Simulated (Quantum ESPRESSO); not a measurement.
# O K-edge XANES of IrO3 (Pm-3m), part 2 of 4

Aim: the near-edge shape at the O K edge of IrO3 (Pm-3m), and what the core hole does to it.

Quantum ESPRESSO 7.5; X-ray absorption near-edge structure, plane-wave PAW PBEsol, one-electron final states by a Lanczos continued fraction.

So far. Step 2 (The field without a hole): The mesh shows no gap, so the system is treated as a metal and the core electron is put at the Fermi level (neutral cell). Step 3 (Spectrum without a core hole, O atom 2): Main maxima below 24 eV (height): 0.3 eV (3.65), 5.2 eV (0.90), 6.4 eV (1.01), 11.4 eV (1.05), 14.2 eV (2.00) and 15.8 eV (1.54).

## Step 6: The atom with a core hole

Level of this step: all-electron atom with a core hole and its PAW potential, PBEsol, scalar-relativistic (Quantum ESPRESSO).

The frozen core must hold the hole, so the absorber gets a data set of its own.

The input, O.pbesol-n-kjpaw-1sch.ld1.in:

```
&input
   title='O', zed=8., rel=1, iswitch=3, dft='PBESOL',
   config='1s1 2s2 2p5'
/
&inputp
   file_pseudopw='O.pbesol-n-kjpaw-1sch.UPF', author='',
   lpaw=.true.,
   pseudotype=3,
   lloc=-1,
   rcloc=1.1,
   which_augfun='PSQ',
   rmatch_augfun_nc=.true.,
   nlcc=.true.,
   new_core_ps=.true.,
   rcore=0.7,
   tm=.true.,
   zval=7,
   lgipaw_reconstruction=.true., use_paw_as_gipaw=.true.
/
4
2S  1  0  2.00  0.00  1.00  1.30  0.0
2S  1  0  0.00  1.00  1.00  1.30  0.0
2P  2  1  5.00  0.00  0.90  1.35  0.0
2P  2  1  0.00  0.05  0.90  1.35  0.0
```

The run is started by

```bash
> ld1.x < O.pbesol-n-kjpaw-1sch.ld1.in > O.pbesol-n-kjpaw-1sch.ld1.out
```

The program printed:

```text
     [... banner and references ...]
PAW data will be used for GIPAW calculation
     --------------------------- All-electron run ----------------------------

     O
     scalar relativistic calculation

     atomic number is  8.00
     dft =PBESOL   lsd =0 sic =0 latt =0  beta=0.20 tr2=1.0E-14
     Exchange-correlation= PBESOL
                           (   1   4  10   8   0   0   0)
     mesh =1095 r(mesh) =  99.04343 a.u. xmin = -7.00 dx = 0.01250
     1 Ry =  13.60569312 eV, c = 137.03599908

     n l     nl                  e(Ry)          e(Ha)          e(eV)
     1 0     1S 1( 1.00)       -42.0918       -21.0459      -572.6886
     2 0     2S 1( 2.00)        -1.9341        -0.9671       -26.3152
     2 1     2P 1( 5.00)        -0.8492        -0.4246       -11.5534

     final scf error:  7.9E-15 reached in  21 iterations

     Etot =    -110.333738 Ry,     -55.166869 Ha,   -1501.166979 eV

     Ekin =     109.962805 Ry,      54.981402 Ha,    1496.120178 eV
     Encl =    -271.267939 Ry,    -135.633970 Ha,   -3690.788338 eV
     Eh   =      64.057535 Ry,      32.028767 Ha,     871.547163 eV
     Exc  =     -13.086138 Ry,      -6.543069 Ha,    -178.045982 eV

     normalization and overlap integrals

     s(1S/1S) =  1.000000  <r> =   0.1927  <r2> =    0.0500  r(max) =   0.1266
     s(1S/2S) = -0.000242
     s(2S/2S) =  1.000000  <r> =   1.0681  <r2> =    1.3914  r(max) =   0.8151
     s(2P/2P) =  1.000000  <r> =   1.0976  <r2> =    1.6046  r(max) =   0.7104

     ------------------------ End of All-electron run ------------------------

     --------------------- Generating PAW atomic setup --------------------

      Generating local potential from pseudized AE potential:
      Matching radius rcloc =   1.1000

[...]
(   1   4  10   8   0   0   0)
     mesh =1095 r(mesh) =  99.04343 a.u. xmin = -7.00 dx = 0.01250
     1 Ry =  13.60569312 eV, c = 137.03599908

     n l     nl                  e(Ry)          e(Ha)          e(eV)
[...]
final scf error:  7.9E-15 reached in  21 iterations

     Etot =    -110.333738 Ry,     -55.166869 Ha,   -1501.166979 eV

     Ekin =     109.962805 Ry,      54.981402 Ha,    1496.120178 eV
     Encl =    -271.267939 Ry,    -135.633970 Ha,   -3690.788338 eV
     Eh   =      64.057535 Ry,      32.028767 Ha,     871.547163 eV
     Exc  =     -13.086138 Ry,      -6.543069 Ha,    -178.045982 eV

     normalization and overlap integrals

     s(1S/1S) =  1.000000  <r> =   0.1927  <r2> =    0.0500  r(max) =   0.1266
     s(1S/2S) = -0.000242
     s(2S/2S) =  1.000000  <r> =   1.0681  <r2> =    1.3914  r(max) =   0.8151
     s(2P/2P) =  1.000000  <r> =   1.0976  <r2> =    1.6046  r(max) =   0.7104

     ------------------------ End of All-electron run ------------------------

     ---------------------- Testing the pseudopotential ----------------------

     O
     scalar relativistic calculation

     atomic number is  8.00   valence charge is  7.00
     dft = SLA  PW   PSX  PSC   lsd =0 sic =0 latt =0  beta=0.20 tr2=1.0E-14
     mesh =1095 r(mesh) =  99.04343 xmin = -7.00 dx = 0.01250

     n l     nl             e AE (Ry)        e PS (Ry)    De AE-PS (Ry)
     1 0     2S   1( 2.00)       -1.93413       -1.93414        0.00000
     2 1     2P   1( 5.00)       -0.84916       -0.84916        0.00001

     eps = 4.7E-15  iter =  4

     Etot =    -110.333738 Ry,     -55.166869 Ha,   -1501.166979 eV
     Etotps =   -51.199817 Ry,     -25.599909 Ha,    -696.609003 eV

     Ekin =      48.281940 Ry,      24.140970 Ha,     656.909257 eV
     Encl =    -128.188770 Ry,     -64.094385 Ha,   -1744.097060 eV
     Ehrt =      41.793146 Ry,      20.896573 Ha,     568.624721 eV
     Ecxc =     -13.086134 Ry,      -6.543067 Ha,    -178.045921 eV
     (Ecc =      -0.074215 Ry,      -0.037107 Ha,      -1.009745 eV)

     ---------------------- End of pseudopotential test ----------------------
```

The job ended after 0.66 s (1 MPI rank of Arm Neoverse V1, shared host; peak memory 0.12 GiB).

Removing the core electron and adding it to the valence shell costs the free atom 532.9 eV.

## Step 7: Supercell with XCH, O atom 2

The holes are 6.6 Å apart. The excited electron is kept in the cell, where it fills the lowest empty states and screens the hole.

The input, scf.in:

```
&control
   calculation='scf', prefix='x', pseudo_dir='../pp', outdir='tmp', tprnfor=.true.
/
&system
   ibrav=0, nat=16, ntyp=3, nbnd=68
   ecutwfc=50, ecutrho=360
   occupations='smearing', smearing='mv', degauss=0.015
/
&electrons
   conv_thr=1.6e-07, electron_maxstep=120
   mixing_beta=0.5
/
ATOMIC_SPECIES
Ir 1.0 Ir.pbesol-n-kjpaw.UPF
O0 1.0 O.pbesol-n-kjpaw-1sch.UPF
O 1.0 O.pbesol-n-kjpaw.UPF
CELL_PARAMETERS angstrom
  3.79092300 3.79092300 3.79092300
  -3.79092300 3.79092300 -3.79092300
  -3.79092300 3.79092300 3.79092300
ATOMIC_POSITIONS crystal
Ir   0.50000000 0.00000000 0.00000000
Ir   0.00000000 0.50000000 0.00000000
Ir   0.50000000 0.50000000 0.50000000
Ir   0.00000000 0.00000000 0.50000000
O0   0.25000000 0.75000000 0.00000000
O    0.75000000 0.25000000 0.00000000
O    0.25000000 0.25000000 0.50000000
O    0.75000000 0.75000000 0.50000000
O    0.25000000 0.00000000 0.25000000
O    0.75000000 0.50000000 0.25000000
O    0.25000000 0.50000000 0.75000000
O    0.75000000 0.00000000 0.75000000
O    0.50000000 0.25000000 0.75000000
O    0.00000000 0.75000000 0.75000000
O    0.50000000 0.75000000 0.25000000
O    0.00000000 0.25000000 0.25000000
K_POINTS automatic
5 5 5 0 0 0
```

The run is started by

```bash
> OMP_NUM_THREADS=1 mpirun --oversubscribe --bind-to none -np 4 pw.x -nk 4 -in scf.in > scf.out
```

The program printed:

```text
     [... banner and references ...]
[banner, memory and clock lines left out]
using ibrav=0 with symmetry is DISCOURAGED, use correct ibrav instead

     G-vector sticks info

     bravais-lattice index     =            0
     lattice parameter (alat)  =      12.4081  a.u.
     unit-cell volume          =    1470.5896 (a.u.)^3
     number of atoms/cell      =           16
     number of atomic types    =            3
     number of electrons       =       109.00
     number of Kohn-Sham states=           68
     kinetic-energy cutoff     =      50.0000  Ry
     charge density cutoff     =     360.0000  Ry
     scf convergence threshold =      1.6E-07
     mixing beta               =       0.5000
     number of iterations used =            8  plain     mixing
     Exchange-correlation= SLA  PW   PSX  PSC
                           (   1   4  10   8   0   0   0)

     celldm(1)=  12.408076  celldm(2)=   0.000000  celldm(3)=   0.000000
     celldm(4)=   0.000000  celldm(5)=   0.000000  celldm(6)=   0.000000

     crystal axes: (cart. coord. in units of alat)
               a(1) = (   0.577350   0.577350   0.577350 )
               a(2) = (  -0.577350   0.577350  -0.577350 )
               a(3) = (  -0.577350   0.577350   0.577350 )

     reciprocal axes: (cart. coord. in units 2 pi/alat)
               b(1) = (  0.866025  0.866025  0.000000 )
               b(2) = ( -0.000000  0.866025 -0.866025 )
               b(3) = ( -0.866025  0.000000  0.866025 )

     PseudoPot. #1 for Ir:     Pseudo is Projector augmented-wave + core cor, Zval =  9.0

     ../pp/O.pbesol-n-kjpaw-1sch.UPF
     Pseudo is Projector augmented-wave + core cor, Zval =  7.0
[...]
c_bands:  1 eigenvalues not converged
     c_bands:  1 eigenvalues not converged
     ethr =  3.11E-10,  avg # of iterations =  6.3

     End of self-consistent calculation

          k = 0.0000 0.0000 0.0000 (  8685 PWs)   bands (ev):

   -16.7852 -14.1940 -13.6417 -13.6397 -13.3826 -13.3440 -12.6402 -12.4542
   -12.4542 -12.4536 -12.4536 -12.3328  -5.4648  -4.1618  -4.1457  -3.9597
    -3.7561  -3.7180  -2.4454  -2.4454  -1.9039  -1.0073  -1.0073  -0.4800
[...]
4.3239   4.3239   4.4407   5.3314   5.4641   5.7812   5.7812   6.0139
     6.0337   6.0337   6.0651   6.5272   6.5272   6.5836   6.9915   7.0674
     7.2026  11.2873  11.3014  11.3240

     [... bands of 17 further k-points ...]

     the Fermi energy is     5.6781 ev

!    total energy              =   -3349.18054069 Ry
     total all-electron energy =   -144342.734132 Ry
     estimated scf accuracy    <       0.00000010 Ry
     smearing contrib. (-TS)   =      -0.00444407 Ry
     internal energy E=F+TS    =   -3349.17609662 Ry

     The total energy is F=E-TS. E is the sum of the following terms:
     one-electron contribution =    -215.65179938 Ry
     hartree contribution      =     185.10093956 Ry
     xc contribution           =    -182.17216856 Ry
     ewald contribution        =    -394.23152430 Ry
     one-center paw contrib.   =   -2742.22154393 Ry

     convergence has been achieved in  16 iterations

     Forces acting on atoms (cartesian axes, Ry/au):

     atom    1 type  1   force =    -0.00000000    0.18411199   -0.00000000
     atom    2 type  1   force =     0.00000000   -0.18411199   -0.00000000
     atom    3 type  1   force =     0.00000000    0.00000000    0.00000000
[...]
atom   15 type  3   force =    -0.00000000   -0.01317726   -0.00706952
     atom   16 type  3   force =     0.00000000    0.01317726   -0.00706952

     Total force =     0.263787     Total SCF correction =     0.000573

     XML data file, charge density, pseudopotentials, collected wavefunctions
```

Elapsed: 3 min, on 4 MPI ranks; peak memory 0.37 GiB.

Energy with the hole: -1963882.945 eV, cores included.

(Continued in part 3 of 4.)

[Banner, clock and machine lines of the logs are left out without a mark of their own.]

[Logs are printed without paths, hosts, clocks, repeated set-up lines and the standing remarks that a program may print on its own settings, such as how far it seeks lower states.]

[Hosts, paths, dates, database ids (printed as entryN), source tags and the programs' standing remarks are cut or masked in the printed files.]

[Lists of maxima count a maximum above −3 eV only where it reaches 4 % of the highest in the window and stands out from its surroundings by 2 % of it (1.5 % where it reaches 55 %); shoulders and weaker maxima are passed over, and of the rest the first, up to two pre-edge ones and the few strongest are named.]
